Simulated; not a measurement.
**The (001) face of LiPb (slab Li2Pb3): surface electronic structure**

Wanted: the bands by layer, the work function or ionisation potential, and valence spectra of the (001) face of LiPb (slab Li2Pb3).

Main program and level: unnamed code; DFT, PBEsol, plane-wave PAW, default files, scalar-relativistic, in the first sound run; inputs show where later runs differ.

## 1. The starting structure

The cell holds 5 atoms: 3 Pb and 2 Li. Cell: a = 3.542 Å, b = 3.542 Å, c = 21.084 Å, α = 90.0°, β = 90.0°, γ = 90.0°. It derives from LiPb. How the cell was made: not stoichiometric; both faces alike. Regions: L1, 1 atom (1 Pb); L2, 1 atom (1 Li); L3, 1 atom (1 Pb); rest, 2 atoms (1 Li and 1 Pb). Vacuum lies along c.

As a file:

```cif
data_structure
_symmetry_space_group_name_H-M 'P 1'
_symmetry_Int_Tables_number 1
_cell_length_a 3.5418
_cell_length_b 3.5418
_cell_length_c 21.0837
_cell_angle_alpha 90.000
_cell_angle_beta 90.000
_cell_angle_gamma 90.000
_cell_volume 264.49
loop_
_atom_site_label
_atom_site_type_symbol
_atom_site_fract_x
_atom_site_fract_y
_atom_site_fract_z
_atom_site_occupancy
Pb1 Pb 0.00000 0.00000 0.66799 1
Li2 Li 0.50000 0.50000 0.58399 1
Pb3 Pb 0.00000 0.00000 0.50000 1
Li4 Li 0.50000 0.50000 0.41601 1
Pb5 Pb 0.00000 0.00000 0.33201 1
```

## 2. Relaxing the atoms

The cut or typed positions aren't at rest, and spectra shift with geometry, so the relaxation comes first. 1 atoms are held to stand for the bulk.

Input file input.yaml:

```yaml
crystal:
  lattice:
    - [3.5418427564, 0.0, 0.0]
    - [0.0, 3.5418427564, 0.0]
    - [0.0, 0.0, 21.0836855128]
  atoms:
    - { symbol: Pb, position: [1.0, 1.0, 0.667989736] }
    - { symbol: Li, position: [0.5, 0.5, 0.583994868] }
    - { symbol: Pb, position: [1.0, 1.0, 0.5] }
    - { symbol: Li, position: [0.5, 0.5, 0.416005132] }
    - { symbol: Pb, position: [1.0, 1.0, 0.332010264] }
kpoints:
  mp_grid: { grid: [8, 8, 1] }
scf:
  occupations: { method: fermi_dirac, width: 0.05 }
  n_extra_bands: 8
hamiltonian:
  xc: pbesol
  pseudopotentials: { kind: paw }
output:
  forces: true
  write_potential: true
  volumetric_format: []
relax:
  f_tol: 0.03
  max_steps: 45
  constraints: [{ sites: [2] }]
```

Started as:

```console
dft run input.yaml --threads 2 --pin off --max-ram 4096MiB --backend cpu --events-out ev --progress --plain --runs-dir out
```

Numbers of over 12 decimals in the logs are rounded to 6 here.

The program printed:

```text
scf.n_extra_bands = 8 over 24 filled bands (N_el = 48.0): the run solves 32 bands
Engine: dft, x86_64-unknown-linux-gnu
Pseudopotentials: kind: paw
Pseudopotential: Pb, paw, valence charge 14, recommended cutoff 420 eV (normal), Pb.paw
Pseudopotential: Li, paw, valence charge 3, recommended cutoff 420 eV (normal), Li.paw
Functional definition: PBEsol
  exchange = pbesol_x
  correlation = pbesol_c
Crystal: 5 atoms, lattice volume = 264.487 Å³
Basis set: ecut = 420 eV, 5139 PW (Γ), exchange–correlation on 48×48×288 points (8 copies of the dense FFT grid, shifted against one another)
Bands: 32, of which v1, the nominal top of the filled ones, is band 24 counted from 1 (23 counted from 0)
Symmetry: 16 space group operations
Space group: P4/mmm (ITA 123), of the structure as read, at distance tolerance 6.4e-5 Å
k-points: 15 of 64
Non-local potential: Pb, projectors of the file, l = 0: 2, l = 1: 2, l = 2: 2, l = 3: 2
Non-local potential: Li, projectors of the file, l = 0: 3, l = 1: 2, l = 2: 1
PAW form: soft (Blöchl's): semilocal exchange-correlation on the pseudo side does not see the compensation charge
PAW frozen core: Pb, regenerated for the run's functional, and the local potential with it (the file was generated under x = pbe(κ = 0.804, μ = 0.219515), c = pbe(β = 0.066725))
PAW one-centre angular grid: Pb, 590 points (default); XC on 64 Gauss nodes
PAW one-centre angular grid: Li, 110 points (default); XC on 64 Gauss nodes
Initial density: superposition of atomic densities (neutral atoms: chi_scale 0, normalization atom), corrected by the library's trained network
Initial wavefunctions: pseudopotential atomic-orbital guess
Functional: x = pbesol(κ = 0.804, μ = 0.123457), c = pbesol(β = 0.046)
SCF iter   1: F=—  HF=-35671.035224 eV  |F-HF|=—  |Δ(HF+E_count)|=         —  Δρ=1.97e-3  dr2=1.28e-1  ethr=1.77e-3  ⟨swp⟩=10.3  Hψ=2926  notcnv=0  defer=8
preconditioner: auto → LDOS  [insulator: Δε(μ)=0.195 eV  Ē_g=15.932 eV  σ=0.050 eV  W_gap=0.55  n_scr=40 (ndim 8)  ℏωp=15.1 eV  f_vac=0.476  D(μ)=3.54/eV (n_scr^D=10)  ε∞_Penn≈1.9  β→1.0]
SCF iter   2: F=—  HF=-35671.024177 eV  |F-HF|=—  |Δ(HF+E_count)|=   1.10e-2  Δρ=8.48e-4  dr2=4.50e-3  ethr=2.68e-4  ⟨swp⟩=2.7  Hψ=704  notcnv=0  defer=25
SCF iter   3: F=—  HF=-35671.024061 eV  |F-HF|=—  |Δ(HF+E_count)|=   1.16e-4  Δρ=5.20e-4  dr2=1.51e-3  ethr=9.38e-6  ⟨swp⟩=2.0  Hψ=849  notcnv=0  defer=25
SCF iter   4: F=—  HF=-35671.023751 eV  |F-HF|=—  |Δ(HF+E_count)|=   3.10e-4  Δρ=1.34e-4  dr2=7.35e-5  ethr=3.14e-6  ⟨swp⟩=2.0  Hψ=830  notcnv=0  defer=25
iter 5 did not close the SCF: its close was put off for the readings that it lacked (scf_convergence_deferred on its scf_iter line)
SCF iter   5: F=-35671.023737 eV  HF=-35671.023737 eV  |F-HF|=2.44e-7  |Δ(HF+E_count)|=   1.42e-5  Δρ=2.96e-5  dr2=2.81e-6  ethr=1.53e-7  ⟨swp⟩=2.0  Hψ=817  notcnv=0  defer=25
SCF iter   6: F=-35671.023738 eV  HF=-35671.023738 eV  |F-HF|=3.51e-8  |Δ(HF+E_count)|=   7.12e-7  Δρ=8.20e-6  dr2=2.00e-7  ethr=5.84e-9  ⟨swp⟩=8.8  Hψ=3536  notcnv=0
SCF 1 converged in 6 iterations: F = -35671.023738 eV  dr2 = 2.00e-7
  greatest PAW one-centre occupation: 1.000 electrons in one spin orbital (limit 2), on the Li atom at site 3 (counted from 0), in its partial waves of l = 0
relax step   1: F+E_penalty+E_count = -35671.02373778 eV  Δ(F+E_penalty+E_count) = +0.000e0 eV  max|allowed force component| = 1.493e-1 eV/Å  Δτ_max = 0.0000 Å  (6 SCF iters, dr2 threshold 2.25e-5 eV, accepted)
Initial density: handed on by an earlier stage of this run
Initial wavefunctions: those handed on with the density
iter 1 solved again at ethr=8.49e-4 eV; its pass at ethr=3.10e-3 eV (dr2=4.07e-1 eV) is discarded
SCF iter   1: F=—  HF=-35671.124271 eV  |F-HF|=—  |Δ(HF+E_count)|=         —  Δρ=3.97e-3  dr2=4.19e-1  ethr=8.49e-4  ⟨swp⟩=1.1  Hψ=2332  notcnv=0  defer=14
preconditioner: auto → LDOS  [metal: Δε(μ)=0.030 eV  Ē_g=16.074 eV  σ=0.050 eV  W_gap=0.15  n_scr=40 (ndim 8)  ℏωp=15.1 eV  f_vac=0.499  D(μ)=3.61/eV (n_scr^D=10)  β→1.0]
SCF iter   2: F=—  HF=-35671.079410 eV  |F-HF|=—  |Δ(HF+E_count)|=   4.49e-2  Δρ=1.25e-3  dr2=9.44e-3  ethr=8.49e-4  ⟨swp⟩=2.3  Hψ=553  notcnv=0  defer=14
SCF iter   3: F=—  HF=-35671.079367 eV  |F-HF|=—  |Δ(HF+E_count)|=   4.34e-5  Δρ=7.91e-4  dr2=1.58e-3  ethr=1.97e-5  ⟨swp⟩=2.2  Hψ=973  notcnv=0  defer=28
SCF iter   4: F=—  HF=-35671.078903 eV  |F-HF|=—  |Δ(HF+E_count)|=   4.64e-4  Δρ=2.00e-4  dr2=3.27e-4  ethr=3.28e-6  ⟨swp⟩=2.0  Hψ=808  notcnv=0  defer=28
SCF iter   5: F=—  HF=-35671.078948 eV  |F-HF|=—  |Δ(HF+E_count)|=   4.56e-5  Δρ=5.51e-5  dr2=1.12e-5  ethr=6.80e-7  ⟨swp⟩=2.9  Hψ=816  notcnv=0  defer=30
SCF iter   6: F=—  HF=-35671.078948 eV  |F-HF|=—  |Δ(HF+E_count)|=   9.95e-8  Δρ=2.69e-5  dr2=3.32e-6  ethr=2.90e-9  ⟨swp⟩=11.6  Hψ=4497  notcnv=0
SCF iter   7: F=-35671.078948 eV  HF=-35671.078948 eV  |F-HF|=5.11e-8  |Δ(HF+E_count)|=   6.25e-7  Δρ=3.84e-6  dr2=3.56e-8  ethr=2.90e-9  ⟨swp⟩=10.9  Hψ=3721  notcnv=0
SCF 2 converged in 7 iterations: F = -35671.078948 eV  dr2 = 3.56e-8
  Residual-converged pass: ⟨swp⟩=1.0  Hψ=540  notcnv=0  max |occ|·‖R‖ = 7.0e-9 eV (tolerance 1.0e-8 eV)  dr2=3.56e-8  dr2_onsite=9.13e-10  max |Δocc| = 6.6e-11
relax step   2: F+E_penalty+E_count = -35671.07894766 eV  Δ(F+E_penalty+E_count) = -5.521e-2 eV  max|allowed force component| = 8.328e-3 eV/Å  Δτ_max = 0.1950 Å  (7 SCF iters, dr2 threshold 1.39e-6 eV, accepted)
iter 1 solved again at ethr=6.10e-11 eV; its pass at ethr=3.10e-3 eV (dr2=2.93e-8 eV) is discarded
SCF iter   1: F=—  HF=-35671.078934 eV  |F-HF|=—  |Δ(HF+E_count)|=         —  Δρ=3.75e-6  dr2=2.90e-8  ethr=6.10e-11  ⟨swp⟩=1.0  Hψ=1329  notcnv=0  defer=27
preconditioner: auto → LDOS  [insulator: Δε(μ)=0.135 eV  Ē_g=16.039 eV  σ=0.050 eV  W_gap=0.58  n_scr=40 (ndim 8)  ℏωp=15.1 eV  f_vac=0.497  D(μ)=2.94/eV (n_scr^D=8)  ε∞_Penn≈1.9  β→1.0]
SCF iter   2: F=-35671.078948 eV  HF=-35671.078948 eV  |F-HF|=2.15e-9  |Δ(HF+E_count)|=   1.41e-5  Δρ=1.24e-6  dr2=6.45e-9  ethr=6.05e-11  ⟨swp⟩=9.3  Hψ=3104  notcnv=0
SCF 3 converged in 2 iterations: F = -35671.078948 eV  dr2 = 6.45e-9
relax step   3: F+E_penalty+E_count = -35671.07894766 eV  Δ(F+E_penalty+E_count) = -5.020e-9 eV  max|allowed force component| = 8.329e-3 eV/Å  Δτ_max = 0.0000 Å  (2 SCF iters, accepted)
NSCF: frozen V_eff on 15 k-points
the band table was solved once a step of the walk had ended and its energy, with any forces and stress, was formed, with the checks that follow a solve (2768 applications of the Hamiltonian). They found nothing against the state; the energy, forces and stress were not computed again (output.eigenvalues in the input reference)
WARN: The output density's exchange-correlation potential varies sharply where the density is thin. Do not read a vacuum level from v_tot or v_xc, or from such a field of the output density. On a cell that repeats whose density bears no net charge and no dipole along the vacuum's axis use v_es (v_loc + v_h of the components); under efield.dipole_correction with no amplitude use v_es + v_field, which holds any externa [...]
SCF converged after 2 iterations
Free energy (F): -35671.078948 eV
Harris-Foulkes:  -35671.078948 eV  (|F-HF|=2.15e-9)
Internal energy: -35671.054399 eV  (E = F + TS)
E sigma→0 (E₀):  -35671.066673 eV
Entropy (-TS):   -0.024549 eV (-4.910 meV/atom)
Fermi energy:    1.632707 eV
--- Per-component energies (eV) ---
  E_band       = -665.333874
  E_kinetic    = 912.383059
  E_local      = -22158.819505  (includes V_loc(G=0)·N_el)
  E_nonlocal   = 988.493908
  E_hartree    = 10525.734897
  E_xc         = -676.262103
  E_vxc        = -423.414767  (∫ρ·V_xc dr)
  E_paw        = -30809.566525  (= ΣΔE_a)
  E_vpaw       = -1035.451136  (= ΣTr[D̂ρ^β])
  E_aug_tail   = 0.000177  (compensation charges beyond the density's cutoff)
  E_ewald      = 5546.795344
  E_core_change = 0.186350  (= ΣΔE_core)
  E_smearing   = -0.024549  (= −TS)
  E_closure    = -0.000000  (closes the sum)
  Σ components = -35671.078948   (vs F -35671.078948, Δ=0.00e0)
--- Forces (eV/Å), atoms counted from 1 ---
  atom   1  Pb     0.00000000     0.00000000     0.00362441
  atom   2  Li     0.00000000     0.00000000     0.00832916
  atom   3  Pb     0.00000000     0.00000000     0.00000000
  atom   4  Li     0.00000000     0.00000000    -0.00832916
  atom   5  Pb     0.00000000     0.00000000    -0.00362441
  max |Σ_I F_I| component: 2.17e-18 eV/Å
--- Band table (eV; the first three rows and the last of 15) ---
  k-point 0: bands = [... 20 lower, -1.3315, 0.7715, 3.1091, 4.0361, 4.0361, 5.2468, 5.3785, 5.3785, ... 4 higher]
  k-point 1: bands = [... 20 lower, -1.1882, 0.9384, 2.5484, 3.2917, 3.7091, 4.2492, 4.4146, 5.4645, ... 4 higher]
  k-point 2: bands = [... 20 lower, -0.8041, 0.3372, 1.3991, 1.4104, 2.0269, 3.8435, 4.8598, 5.9733, ... 4 higher]
  k-point 14: bands = [... 20 lower, -0.9562, -0.9562, 0.3071, 0.3071, 1.2315, 1.2315, 1.8687, 4.0020, ... 4 higher]
--- Relaxed structure (3 steps of the walk, 3 accepted, 0 SCFs on fresh bases) ---
  F+E_penalty+E_count = -35671.07894766 eV   max|allowed force component| = 8.329e-3 eV/Å
  atoms:
    - { symbol: Pb, position: [1.0, 1.0, 0.658742] }
    - { symbol: Li, position: [0.5, 0.5, 0.575466] }
    - { symbol: Pb, position: [1.0, 1.0, 0.500000] }
    - { symbol: Li, position: [0.5, 0.5, 0.424534] }
    - { symbol: Pb, position: [1.0, 1.0, 0.341258] }
```

The job ended after 4 s (2 threads of AMD EPYC 9R45, shared host; peak memory 0.6 GiB; 7.6 s of CPU time).

Relaxation path:

```csv
step,energy less that of the first step (eV),largest force component (eV/Å)
1,0.0000,0.1493
2,-0.0552,0.0083
3,-0.0552,0.0083
```

The run keeps the 16 symmetry operations that it works with, so distortions that break them were not tested.

The atoms that moved most (Å):

```csv
atom,dx,dy,dz,length
Pb1,0.000,0.000,-0.195,0.195
Pb5,0.000,0.000,0.195,0.195
Li2,0.000,0.000,-0.180,0.180
Li4,0.000,0.000,0.180,0.180
```

Final coordinates:

```xyz
5
Lattice="3.5418 0.0000 0.0000 0.0000 3.5418 0.0000 0.0000 0.0000 21.0837" Properties=species:S:1:pos:R:3
Pb    3.5418    3.5418   13.8887
Li    1.7709    1.7709   12.1329
Pb    3.5418    3.5418   10.5418
Li    1.7709    1.7709    8.9507
Pb    3.5418    3.5418    7.1950
```

Numbers from this step:

| Item | Value |
| --- | --- |
| free energy | -35671.0789 eV |
| energy at zero smearing | -35671.0667 eV |
| smearing term TS | 0.02455 eV |
| Fermi energy | 1.633 eV |
| symmetry operations | 16 |
| work function, upper face | 4.098 eV |
| work function, lower face | 4.098 eV |

The relaxation ends 11 meV an atom lower, with a largest force component of 0.0083 eV/Å on the free atoms.

## 3. Layer-resolved bands, DOS and potential

The main run: bands along the zone's path, each state's share in the top and middle regions, the DOS and the planar potential.

Input file input.yaml:

```yaml
crystal:
  lattice:
    - [3.5418427564, 0.0, 0.0]
    - [0.0, 3.5418427564, 0.0]
    - [0.0, 0.0, 21.0836855128]
  atoms:
    - { symbol: Pb, position: [1.0, 1.0, 0.6587419715] }
    - { symbol: Li, position: [0.5, 0.5, 0.5754656831] }
    - { symbol: Pb, position: [1.0, 1.0, 0.5] }
    - { symbol: Li, position: [0.5, 0.5, 0.4245343169] }
    - { symbol: Pb, position: [1.0, 1.0, 0.3412580285] }
kpoints:
  mp_grid: { grid: [10, 10, 1] }
scf:
  occupations: { method: fermi_dirac, width: 0.05 }
  n_extra_bands: 8
hamiltonian:
  xc: pbesol
  pseudopotentials: { kind: paw }
output:
  forces: true
  write_potential: true
  volumetric_format: []
  efg: { contact_densities: true }
  dos:
    projected: true
    de: 0.05
    e_range: [-30, 12]
    method: { smearing: { sigma: 0.15, scheme: gaussian } }
  eigenstates:
    kpoints:
      - [0.5, 0.5, 0.0]
      - [0.475, 0.475, 0.0]
      - [0.45, 0.45, 0.0]
      - [0.425, 0.425, 0.0]
      - [0.4, 0.4, 0.0]
      - [0.375, 0.375, 0.0]
      # [... 40 more points ...]
      - [0.5, 0.42857143, 0.0]
      - [0.5, 0.46428571, 0.0]
    e_range: [-8.0, 4.0]
    unfold:
      supercell_matrix: [[1, 0, 0], [0, 1, 0], [0, 0, 1]]
      layers:
        axis: 3
        edges: [0.14229, 0.437004, 0.458003, 0.541997, 0.562996, 0.85771]
```

The program printed:

```text
[...]
Pb: output.efg is read without spin–orbit coupling, which moves field gradients at and beside such atoms by some per cent and up to a factor of two; PAW files take it under magnetization.noncollinear and magnetization.spin_orbit
[...]
Crystal: 5 atoms, lattice volume = 264.487 Å³
Basis set: ecut = 420 eV, 5139 PW (Γ), exchange–correlation on 48×48×288 points (8 copies of the dense FFT grid, shifted against one another)
Bands: 32, of which v1, the nominal top of the filled ones, is band 24 counted from 1 (23 counted from 0)
Symmetry: 16 space group operations
[...]
k-points: 21 of 100
[...]
SCF iter   1: F=—  HF=-35671.138476 eV  |F-HF|=—  |Δ(HF+E_count)|=         —  Δρ=2.36e-3  dr2=2.06e-1  ethr=1.77e-3  ⟨swp⟩=10.9  Hψ=4022  notcnv=0  defer=6
[...]
SCF iter   7: F=-35671.113441 eV  HF=-35671.113441 eV  |F-HF|=2.71e-9  |Δ(HF+E_count)|=   7.01e-8  Δρ=1.24e-6  dr2=6.11e-9  ethr=2.08e-10  ⟨swp⟩=17.7  Hψ=6132  notcnv=0
SCF 1 converged in 7 iterations: F = -35671.113441 eV  dr2 = 6.11e-9
[...]
NSCF: frozen V_eff on 48 k-points
[...]
SCF converged after 7 iterations
Free energy (F): -35671.113441 eV
[...]
Internal energy: -35671.095508 eV  (E = F + TS)
E sigma→0 (E₀):  -35671.104475 eV
Entropy (-TS):   -0.017933 eV (-3.587 meV/atom)
Fermi energy:    1.670306 eV
[...]
--- Forces (eV/Å), atoms counted from 1 ---
  atom   1  Pb     0.00000000     0.00000000     0.01320399
  atom   2  Li     0.00000000     0.00000000    -0.01328478
  atom   3  Pb     0.00000000     0.00000000     0.00000000
  atom   4  Li     0.00000000     0.00000000     0.01328478
  atom   5  Pb     0.00000000     0.00000000    -0.01320399
  max |Σ_I F_I| component: 1.73e-18 eV/Å
--- PAW observables at the nuclei: V_zz in 10²¹ V/m², potentials from the cell's mean, atoms counted from 1 ---
  atom   1  Pb V_zz =   +18.856732   η = 0.0000   by run symmetry: allowed
            electrostatic potential = -17469.945707 V   contact ρ = 16511668.214305 e/Å³
  atom   2  Li V_zz =    -0.016401   η = 0.0000   by run symmetry: allowed
            electrostatic potential = -163.336403 V   contact ρ = 93.030937 e/Å³
  atom   3  Pb V_zz =   -11.450378   η = 0.0000   by run symmetry: allowed
            electrostatic potential = -17470.029843 V   contact ρ = 16511486.039015 e/Å³
  atom   4  Li V_zz =    -0.016401   η = 0.0000   by run symmetry: allowed
            electrostatic potential = -163.336403 V   contact ρ = 93.030937 e/Å³
  atom   5  Pb V_zz =   +18.856732   η = 0.0000   by run symmetry: allowed
            electrostatic potential = -17469.945707 V   contact ρ = 16511668.214305 e/Å³
--- Band table (eV; the first three rows and the last of 21) ---
  k-point 0: bands = [... 20 lower, -1.3054, 0.7940, 3.1329, 4.0846, 4.0846, 5.2236, 5.4226, 5.4226, ... 4 higher]
  k-point 1: bands = [... 20 lower, -1.2130, 0.9019, 3.0282, 3.2524, 4.2109, 4.2213, 4.9403, 5.4034, ... 4 higher]
  k-point 2: bands = [... 20 lower, -0.9537, 1.1313, 1.3410, 2.3403, 2.9855, 3.6122, 4.6203, 5.7056, ... 4 higher]
  k-point 20: bands = [... 20 lower, -0.9050, -0.9050, 0.3535, 0.3535, 1.2858, 1.2858, 1.8862, 4.0688, ... 4 higher]
```

Run time: 6 s. Hardware: 2 threads; peak memory 0.64 GiB.

Numbers from this step:

```yaml
free_energy: -35671.1134 eV
energy_at_zero_smearing: -35671.1045 eV
smearing_term_ts: 0.01793 eV
fermi_energy: 1.670 eV
zero_of_energy: Fermi level
share_of_occupied_states_in_no_projected_shell: 0.0057 of the occupied states in the window
dos_at_the_fermi_level: 2.272 states/eV/cell
work_function_upper_face: 4.019 eV
work_function_lower_face: 4.019 eV
```

A(k,E), total over k along the path and E. Zero: Fermi level.

Ten even steps from '_' (0.0 eV⁻¹) to '@' (4.4 eV⁻¹), each cell a mean:
```
++++::________==++**..**%%****::..--__________::..::__--**++
____..--____..::%%####--__----##::______________----++..____
______..--__--++++--**======++..________________::++..______
________..##**##::==________..--::______----====--..::______
..____..====@@::**..________....--..----..__________::--__..
--++****++@@--@@::____________::::==..____________::..++**--
@@%%##**##..==::----..______..--++--______________..----++%%
..::##%%==++--______::--==--::....--..____________==**++==..
%%##....++**____________________..::==______..--==----++++%%
____..++==..==..__________________--++%%++==::::==--====..__
++****::______----______________--++==============--____==++
==..____________..====------====..__::__--==--::____------==
______________________________________--______..--==..______
________________________________________--====::____________
____________________________________________________________
____________________________________________________________
____________________________________________________________
==--____________________________________________________--==
__..--..____________________________________________::==..__
====..--..______________________________________..==::::====
::..------::____________________________::--==--::..--::..::
::--::..--::--______________________::==::..____----..----::
```
Columns: k along the path (Å⁻¹) from 0 to 3.03; rows upwards: E (eV) from -7.7 to 2.55.

[end of part 1 of 3]

[Logs are printed without paths, hosts, clocks, repeated set-up lines and the standing remarks that a program may print on its own settings, such as how far it seeks lower states.]

[Hosts, paths, dates, database ids (printed as entryN), source tags and the programs' standing remarks are cut or masked in the printed files.]

[Maps of the electrostatic potential energy from the program leave out the sawtooth potential of an applied field or a dipole correction, so their vacuum need not be flat; work functions include it.]
